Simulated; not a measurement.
# Optical response of CdI2

Wanted: where CdI2 starts to absorb, how strongly, and its refractive index. The cell comes from an older database entry, whose edges can differ from later determinations, mostly by under a per cent.

Method: DFT, PBE, plane-wave PAW, default files, scalar-relativistic, independent-particle optical response without local fields.

Most raw output is cut from this account.

## Step 1: Starting point

Symmetry: P-3m1, No. 164, trigonal system. The conventional cell has a = 4.244 Å, b = 4.244 Å, c = 6.859 Å, α = 90.00°, β = 90.00°, γ = 120.00°. Nearest to I lie 3 Cd at 2.99 Å. Cd has 6 I at 2.99 Å nearest. Farther neighbours and most contacts between anions are not listed.

## Step 2: Ground state and bands

The self-consistent density comes first; it also tells whether there is a gap, which decides the occupations and the need for a Drude term.

This step: DFT, PBE, plane-wave PAW, default files, scalar-relativistic, ground state.

File input.yaml:

```yaml
crystal:
  lattice:
    - [4.244, 0.0, 0.0]
    - [-2.122, 3.6754118137, 0.0]
    - [0.0, 0.0, 6.859]
  atoms:
    - { symbol: I, position: [0.6666666667, 0.3333333333, 0.7508] }
    - { symbol: I, position: [0.3333333333, 0.6666666667, 0.2492] }
    - { symbol: Cd, position: [0.0, 0.0, 0.0] }
kpoints:
  mp_grid: { grid: [6, 6, 4] }
  band_path:
    path:
      - [[0.0, 0.0, 0.0], [0.5, 0.0, 0.0], [0.33333333, 0.33333333, 0.0], [0.0, 0.0, 0.0], [0.0, 0.0, 0.5], [0.5, 0.0, 0.5], [0.33333333, 0.33333333, 0.5], [0.0, 0.0, 0.5]]
      - [[0.5, 0.0, 0.5], [0.5, 0.0, 0.0]]
      - [[0.33333333, 0.33333333, 0.0], [0.33333333, 0.33333333, 0.5]]
    npoints: 6
scf:
  occupations: { method: fermi_dirac, width: 0.05 }
  n_extra_bands: 7
hamiltonian:
  xc: pbe
  pseudopotentials: { kind: paw }
output:
  forces: true
  stress: true
  populations: true
  write_bands: true
  write_density: true
  write_potential: true
  elf: true
  volumetric_format: npy
```

The run is started by

```
$ dft run input.yaml --threads 4 --pin off --max-ram 8192MiB --backend cpu --events-out ev --progress --plain --runs-dir out
```

Wall time 1.7 s (4 threads of Intel Xeon Platinum 8559C (Emerald Rapids), shared host); peak memory 0.51 GiB.

Numbers from this step:

| Item | Value |
| --- | --- |
| free energy | -23281.9881 eV |
| Fermi energy | 7.462 eV |
| gap by band count | 2.400 eV |
| electrons | 54 |
| symmetry operations | 12 |
| pressure | 1.864 GPa |
| gap on the k-mesh | 2.400 eV |
| volume | 107.0 Å³ |
| gap on the path | 2.398 eV |
| least direct gap on the path | 2.631 eV |

There is a gap, 2.40 eV on the path, so no carriers' term is needed. The cell is left with a pressure of 1.9 GPa and forces up to 0.12 eV/Å, as it stands unrelaxed at this level.

The electronic bands at the labelled points (eV, zero at the Fermi level; v1 is the highest filled band, c1 the lowest empty one):

```tsv
point	v4	v3	v2	v1	c1	c2	c3	c4
Γ	-1.53	-1.38	-1.38	-1.36	1.27	3.24	5.12	5.12
halfway	-2.66	-2.28	-1.41	-1.27	2.12	3.90	5.13	5.52
M	-3.21	-2.75	-1.93	-1.35	1.45	3.79	4.73	5.30
halfway	-3.12	-3.08	-2.01	-1.98	1.57	4.78	5.07	5.64
K	-3.40	-3.16	-2.31	-2.31	1.48	5.82	5.82	6.21
halfway	-3.22	-1.96	-1.95	-1.37	2.16	4.55	5.04	5.49
Γ	-1.53	-1.38	-1.38	-1.36	1.27	3.24	5.12	5.12
halfway	-1.61	-1.61	-1.29	-1.29	1.87	3.27	5.02	5.02
A	-1.66	-1.66	-1.23	-1.23	2.40	3.29	4.92	4.92
halfway	-2.35	-2.12	-2.10	-1.48	1.90	4.26	5.28	5.76
L	-2.55	-2.44	-1.72	-1.67	1.17	3.72	4.62	5.42
halfway	-3.28	-2.90	-1.63	-1.51	1.76	4.10	4.92	5.30
H	-3.88	-3.51	-1.49	-1.49	2.26	4.33	4.33	5.88
halfway	-2.70	-2.42	-1.81	-1.69	2.08	4.56	5.31	5.38
A	-1.66	-1.66	-1.23	-1.23	2.40	3.29	4.92	4.92
jump to L	-2.55	-2.44	-1.72	-1.67	1.17	3.72	4.62	5.42
halfway	-2.88	-2.66	-1.72	-1.50	1.23	3.80	5.15	5.35
M	-3.21	-2.75	-1.93	-1.35	1.45	3.79	4.73	5.30
jump to K	-3.40	-3.16	-2.31	-2.31	1.48	5.82	5.82	6.21
halfway	-3.69	-3.33	-1.86	-1.86	1.84	4.95	4.95	6.15
H	-3.88	-3.51	-1.49	-1.49	2.26	4.33	4.33	5.88
```

Electrostatic potential energy in the ac plane at fractional y = 0.000, with atoms of Cd within 0.2 Å of it. With pseudopotentials it is smooth inside the atoms' cores, unlike the true potential.

Ten even steps from '0' (-19 eV) to '9' (12 eV), each cell a mean:
```
00148999987300
00368999987510
34688888888753
77888888888887
88998877889998
99999877789999
99999888889999
99999988999999
99999999999999
99999999999999
99999999999999
99999999999999
99999999999999
99999999999999
99999888899999
99999877889999
99998877789999
88888888888888
45788888888865
01478999988631
00158999987300
00047999986200
```
Atoms in or near the plane, at fractional coordinates: Cd at (0.00, 0.00).

ELF in the ac plane at fractional y = 0.000, with atoms of Cd within 0.2 Å of it. It is the smooth field of the valence electrons, not physical close to the nuclei.

Values, 22 rows by 14 columns, each cell a mean:
```
0.78 0.63 0.43 0.23 0.13 0.13 0.13 0.13 0.13 0.13 0.15 0.30 0.51 0.69
0.54 0.47 0.32 0.17 0.15 0.24 0.31 0.33 0.30 0.20 0.15 0.21 0.38 0.50
0.32 0.27 0.18 0.15 0.26 0.46 0.57 0.60 0.55 0.39 0.21 0.15 0.21 0.29
0.16 0.14 0.14 0.23 0.44 0.64 0.69 0.70 0.68 0.58 0.36 0.18 0.13 0.15
0.10 0.11 0.15 0.33 0.57 0.70 0.72 0.71 0.72 0.67 0.49 0.25 0.13 0.10
0.06 0.07 0.15 0.37 0.61 0.72 0.73 0.72 0.73 0.70 0.54 0.28 0.11 0.06
0.03 0.04 0.13 0.35 0.59 0.71 0.74 0.74 0.73 0.68 0.51 0.25 0.08 0.04
0.01 0.02 0.09 0.26 0.50 0.65 0.71 0.72 0.70 0.61 0.42 0.19 0.05 0.02
0.01 0.01 0.05 0.15 0.30 0.45 0.52 0.54 0.50 0.40 0.24 0.10 0.03 0.01
0.00 0.01 0.02 0.05 0.09 0.15 0.18 0.20 0.18 0.13 0.08 0.03 0.01 0.01
0.00 0.00 0.01 0.02 0.02 0.04 0.04 0.04 0.04 0.03 0.02 0.01 0.01 0.00
0.00 0.00 0.01 0.03 0.05 0.07 0.09 0.10 0.09 0.07 0.04 0.02 0.01 0.00
0.01 0.01 0.03 0.10 0.22 0.34 0.40 0.42 0.39 0.30 0.17 0.07 0.02 0.01
0.01 0.02 0.07 0.22 0.44 0.60 0.66 0.68 0.65 0.55 0.36 0.15 0.04 0.02
0.02 0.04 0.11 0.32 0.57 0.70 0.74 0.74 0.73 0.66 0.49 0.23 0.07 0.03
0.05 0.06 0.15 0.37 0.61 0.72 0.73 0.73 0.73 0.69 0.53 0.28 0.10 0.05
0.08 0.09 0.16 0.36 0.60 0.71 0.72 0.72 0.72 0.69 0.52 0.27 0.12 0.09
0.13 0.13 0.14 0.26 0.50 0.67 0.71 0.71 0.70 0.63 0.41 0.20 0.13 0.13
0.24 0.21 0.15 0.17 0.33 0.54 0.63 0.65 0.61 0.47 0.26 0.15 0.17 0.22
0.45 0.39 0.26 0.16 0.18 0.32 0.42 0.45 0.39 0.26 0.16 0.18 0.32 0.42
0.70 0.58 0.40 0.21 0.14 0.15 0.18 0.18 0.17 0.14 0.15 0.27 0.47 0.63
0.88 0.71 0.46 0.26 0.13 0.11 0.09 0.08 0.09 0.11 0.16 0.33 0.55 0.78
```
Atoms in or near the plane, at fractional coordinates: Cd at (0.00, 0.00).

## Step 3: Spectrum

With the density converged, the vertical transitions are summed over the zone.

This step: DFT, PBE, plane-wave PAW, default files, scalar-relativistic, independent-particle optical response without local fields.

input.yaml, the sections that differ from step 2:

```yaml
kpoints:
  mp_grid: { grid: [6, 6, 4] }
scf:
  occupations: { method: fixed }
output:
  optics:
    e_range: [0, 22]
    de: 0.05
    sigma: 0.1
    nscf_kmesh: { grid: [9, 9, 5] }
    bands: { spectra_wanted_up_to: 22 }
# crystal, hamiltonian: as in step 2
```

Run time: 45 s. Hardware: 4 threads; peak memory 1.6 GiB; 2.9 min of CPU time.

Numbers from this step:

| Item | Value |
| --- | --- |
| electronic dielectric constant ε∞, mean over x, y and z (by symmetry where fewer were run) | 6.034 |
| absorption onset, first axis (α over 10⁴ cm⁻¹, or the direct gap if that lies higher) | 2.669 eV |
| main peak of Im epsilon, first axis | 5.391 eV |
| centre of weight of the strongest loss peak in the window | 16.42 eV |
| photocurrent from vertical transitions in a film 500 nm thick on a perfect mirror (two passes), AM1.5G, no front reflection, all carriers collected | 4.310 mA/cm² |
| least direct gap on the mesh | 2.631 eV |
| bands summed | 82 |
| spectra valid up to | 30.81 eV |
| program's estimate of the k-sum error in Im epsilon | 0.05 % |
| electrons in the f-sum | 36.68 |

The Im ε has structure finer than the step of the table below, so its rows give means over 0.5 eV, whole bins alone (the curve runs from 0 to 22 eV). Peaks (eV: height): E ∥ x or y 3.95: 10.2, 5.40: 10.5, 6.50: 7.41, 8.05: 6.40; E ∥ z 3.50: 5.53, 4.55: 5.25, 5.70: 11.8, 6.80: 9.72, 8.10: 4.86.

Table of Im ε by photon energy; means over each step:

```tsv
photon energy (eV)	E ∥ x or y	E ∥ z
2.0	0	0
2.5	0.0834	0.154
3.0	1.52	3.27
3.5	4.25	5.34
4.0	9.15	4.33
4.5	7.02	4.64
5.0	6.44	3.64
5.5	9.98	9.92
6.0	6.66	9.50
6.5	6.76	7.59
7.0	5.39	8.25
7.5	5.12	4.41
8.0	5.56	4.17
8.5	3.78	4.23
9.0	2.77	3.33
9.5	2.82	2.51
10.0	2.10	1.97
10.5	1.76	1.76
11.0	1.39	1.56
11.5	1.24	1.37
12.0	1.08	0.969
12.5	1.10	1.05
13.0	1.06	1.09
13.5	0.998	1.03
14.0	1.08	0.989
14.5	0.892	0.878
15.0	0.587	0.710
15.5	0.502	0.484
16.0	0.466	0.468
16.5	0.513	0.483
17.0	0.463	0.439
17.5	0.474	0.441
18.0	0.432	0.452
18.5	0.447	0.435
19.0	0.399	0.400
19.5	0.371	0.371
20.0	0.335	0.356
20.5	0.319	0.389
21.0	0.320	0.364
21.5	0.296	0.318
```

The Re ε by photon energy:

```tsv
photon energy (eV)	E ∥ x or y	E ∥ z
0	6.09	5.92
1	6.30	6.12
2	7.11	6.97
3	9.77	9.88
4	7.06	5.47
5	7.12	6.81
6	-0.176	0.720
7	-0.372	-1.68
8	-0.0282	0.259
9	-1.06	-1.71
10	-1.11	-0.964
11	-0.696	-0.602
12	-0.305	-0.398
13	-0.166	-0.227
14	-0.00289	-0.0730
15	-0.138	-0.191
16	0.212	0.194
17	0.322	0.304
18	0.403	0.418
19	0.424	0.454
20	0.476	0.535
21	0.538	0.511
22	0.601	0.580
```

Table of loss function −Im 1/ε at q → 0 by energy loss; read off at these points:

```tsv
energy loss (eV)	E ∥ x or y	E ∥ z
2.50	2.7e-5	1.6e-4
3.00	0.0157	0.0320
3.50	0.0320	0.0669
4.00	0.0671	0.0890
4.50	0.110	0.0785
5.00	0.0678	0.0554
5.50	0.0921	0.0602
6.00	0.163	0.102
6.50	0.133	0.127
7.00	0.198	0.114
7.50	0.190	0.189
8.00	0.160	0.221
8.50	0.200	0.228
9.00	0.324	0.241
9.50	0.287	0.276
10.00	0.378	0.411
10.50	0.412	0.436
11.00	0.580	0.564
11.50	0.643	0.533
12.00	0.854	0.869
12.50	0.877	0.909
13.00	0.910	0.866
13.35	1.05	1.02
13.50	1.00	0.946
14.00	0.938	1.02
14.50	1.02	1.14
15.00	1.65	1.31
15.50	1.94	2.08
15.60	2.02	2.08
15.65	2.03	2.08
16.00	1.79	1.80
16.50	1.49	1.57
17.00	1.47	1.55
17.50	1.42	1.30
18.00	1.24	1.19
18.50	1.24	1.28
19.00	1.18	1.09
19.50	1.11	1.03
20.00	0.988	0.860
20.50	0.814	0.842
21.00	0.813	0.918
21.50	0.735	0.856
22.00	0.632	0.682
```

Values under 1 per cm are given as 1. Absorption coefficient against photon energy:

```tsv
photon energy (eV)	E ∥ x or y (1/cm)	E ∥ z (1/cm)
0.000	1	1
0.500	1	1
1.000	1	1
1.500	1	1
2.000	1	1
2.500	78.8	481
3.000	74599	1.7e5
3.500	2.2e5	3.4e5
4.000	6.4e5	3.5e5
4.500	6.9e5	4.5e5
5.000	4.9e5	2.9e5
5.500	1.1e6	9.1e5
6.000	1.1e6	1.3e6
6.500	1.2e6	1.1e6
7.000	1.2e6	1.6e6
7.500	1.2e6	1.4e6
8.000	1.4e6	1.2e6
8.500	1.6e6	1.4e6
9.000	1.3e6	1.5e6
9.500	1.4e6	1.5e6
10.000	1.3e6	1.3e6
10.500	1.3e6	1.3e6
11.000	1.2e6	1.2e6
11.500	1.2e6	1.3e6
12.000	1.0e6	1.0e6
12.500	1.0e6	9.1e5
13.000	1.0e6	1.1e6
13.500	9.6e5	1.0e6
14.000	1.0e6	1.0e6
14.500	1.1e6	1.0e6
15.000	9.2e5	1.0e6
15.500	7.6e5	7.5e5
16.000	6.2e5	6.5e5
16.500	6.8e5	6.4e5
17.000	5.9e5	5.8e5
17.500	6.3e5	5.6e5
18.000	5.5e5	5.7e5
18.500	6.0e5	5.8e5
19.000	5.4e5	5.3e5
19.500	5.1e5	5.0e5
20.000	4.7e5	4.7e5
20.500	4.3e5	5.1e5
21.000	4.4e5	5.0e5
21.500	4.2e5	4.7e5
22.000	3.9e5	4.0e5
```

Refractive index n and extinction k against photon energy:

```tsv
photon energy (eV)	n, E ∥ x or y	k, E ∥ x or y	n, E ∥ z	k, E ∥ z
0	2.47	0	2.43	0
1	2.51	0	2.47	0
2	2.67	0	2.64	0
3	3.14	0.245	3.19	0.551
4	3.10	1.59	2.50	0.872
5	2.84	0.961	2.67	0.581
6	1.73	1.78	2.29	2.13
7	1.53	1.64	1.85	2.26
8	1.77	1.77	1.55	1.46
9	0.950	1.40	0.990	1.64
10	0.778	1.31	0.780	1.25
11	0.649	1.06	0.724	1.06
12	0.641	0.846	0.578	0.856
13	0.678	0.791	0.672	0.824
14	0.729	0.731	0.671	0.724
15	0.475	0.603	0.521	0.680
16	0.600	0.384	0.595	0.399
17	0.663	0.343	0.646	0.335
18	0.704	0.303	0.717	0.310
19	0.709	0.280	0.727	0.274
20	0.727	0.229	0.767	0.230
21	0.763	0.208	0.753	0.236
22	0.795	0.174	0.783	0.182
```

Optical constants at common wavelengths, from n + ik = √ε:

```tsv
wavelength (nm)	n xy	k xy	R (%) xy	1/α xy	n z	k z	R (%) z	1/α z
1550	2.49	0.000	18.3	over 1 mm	2.46	0.000	17.8	over 1 mm
1064	2.53	0.000	18.7	over 1 mm	2.49	0.000	18.2	over 1 mm
532	2.77	0.000	22.1	over 1 mm	2.76	0.000	22.0	over 1 mm
405	3.16	0.269	27.3	120 nm	3.16	0.619	28.6	52 nm
365	3.36	0.557	30.4	52 nm	2.96	0.914	28.3	32 nm
308	3.04	1.572	35.3	16 nm	2.49	0.852	22.8	29 nm
193	2.12	1.683	32.5	9.1 nm	2.17	1.662	32.2	9.2 nm
```

Rows near the edge hang on the gap, which this functional as a rule makes too small, and phonon-assisted absorption is left out.

Through 1 µm of it, D65 light comes out yellow-green (x = 0.394, y = 0.475; 63 % transmitted). A larger true gap would move the edge to shorter wavelengths and change the colour.

At 1064 nm the birefringence n(z) − n(x) is -0.035: the crystal is uniaxial negative at this level.

The f-sum over the summed bands holds 36.7 of the cell's 54 electrons outside the frozen cores, 32 of which lie in bands more than 12 eV below the Fermi level, whose transitions come at higher energies. Up to 22 eV the strength has a mean oscillator energy of 6.8 eV, well above the main peak, so higher transitions carry much of it.

## Step 4: Static response with local fields

A static field by perturbation theory: the induced potential is included, and the Born charges come with it.

This step: DFT, PBE, plane-wave PAW, default files, scalar-relativistic, static field response by perturbation theory with local fields.

Edit input.yaml of step 3 so:

```diff
@@ -16,8 +16,2 @@
   pseudopotentials: { kind: paw }
-output:
-  optics:
-    e_range: [0, 22]
-    de: 0.05
-    sigma: 0.1
-    nscf_kmesh: { grid: [9, 9, 5] }
-    bands: { spectra_wanted_up_to: 22 }
+dielectric: {}
```

Elapsed: 37 s, on 4 threads; peak memory 1.6 GiB; 2.3 min of CPU time.

This step gave:

| Item | Value |
| --- | --- |
| electronic dielectric constant ε∞, mean over x, y and z (by symmetry where fewer were run) | 5.338 |

ε∞ with local fields:

```
5.64 0.00 0.00
0.00 5.64 0.00
0.00 0.00 4.73
```

Diagonal elements. Born, by row:

```tsv
atom	Z*xx (e)	Z*yy (e)	Z*zz (e)
I1	-1.486	-1.486	-0.85
I2	-1.486	-1.486	-0.85
Cd3	2.972	2.972	1.7
```

Mean Born charges are I -1.27 and Cd +2.55, against formal valences of -1 and +2. They are far from isotropic: Cd has +2.97, +2.97 and +1.70 along x, y and z.

## Step 5: Outcome

```yaml
gap_on_the_path: 2.40 eV
least_direct_gap_on_the_path: 2.63 eV
electronic_dielectric_constant_eps_infinity_mean_over_x_y_and_z_by_symmetry_where_fewer_were_run_independent_particles: 6.03
absorption_onset_first_axis_alpha_over_1e4_cm_minus1_or_the_direct_gap_if_that_lies_higher: 2.67 eV
main_peak_of_im_epsilon_first_axis: 5.39 eV
centre_of_weight_of_the_strongest_loss_peak_in_the_window_first_axis: 16.4 eV
photocurrent_from_vertical_transitions_in_a_film_500_nm_thick_on_a_perfect_mirror_two_passes_am1p5g_no_front_reflection_all_carriers_collected: 4.31 mA/cm²
electronic_dielectric_constant_eps_infinity_mean_over_x_y_and_z_by_symmetry_where_fewer_were_run_static_response_with_local_fields: 5.34
```

In words: At this level (PBE, independent particles) CdI2 has a mean ε∞ = 6.03 (5.34 with local fields) and n = 2.49 at 1550 nm (E ∥ x); absorption sets in near 2.7 eV, and Im ε peaks at 5.4 eV (E ∥ x). The gap is indirect (2.40 eV), so absorption without phonons can begin only at the direct gap of 2.63 eV. The absorption coefficient passes 10⁴ cm⁻¹ at 2.67 eV, inside the visible range. The strongest loss structure up to 22 eV has its centre of weight at 16.4 eV; a free-electron gas of the 36.7 electrons in the f-sum would put its plasmon at 21.7 eV. Distinct maxima of Im ε, read by a parabola through the highest points, lie at 3.94 eV (10), 5.39 eV (10), 6.49 eV (7.4) and 8.05 eV (6.4) for E ∥ x or y. The f-sum over the summed bands holds 36.7 of the cell's 54 electrons outside the frozen cores, 32 of which lie in bands more than 12 eV below the Fermi level, whose transitions come at higher energies. Up to 22 eV the strength has a mean oscillator energy of 6.8 eV, well above the main peak, so higher transitions carry much of it. Through 1 µm of it, D65 light comes out yellow-green (x = 0.394, y = 0.475; 63 % transmitted). A larger true gap would move the edge to shorter wavelengths and change the colour. At 1064 nm the birefringence n(z) − n(x) is -0.035: the crystal is uniaxial negative at this level. In the base spectrum excitons and phonon-assisted transitions are missing, and so are local fields; PBE gaps are as a rule too small, which pulls the onset down and ε∞ up. In the base run ε includes the program's bounded estimate of what the bands above those summed add. Spin-orbit coupling is left out although heavy atoms are present.

[Logs are printed without paths, hosts, clocks, repeated set-up lines and the standing remarks that a program may print on its own settings, such as how far it seeks lower states.]

[Hosts, paths, dates, database ids (printed as entryN), source tags and the programs' standing remarks are cut or masked in the printed files.]
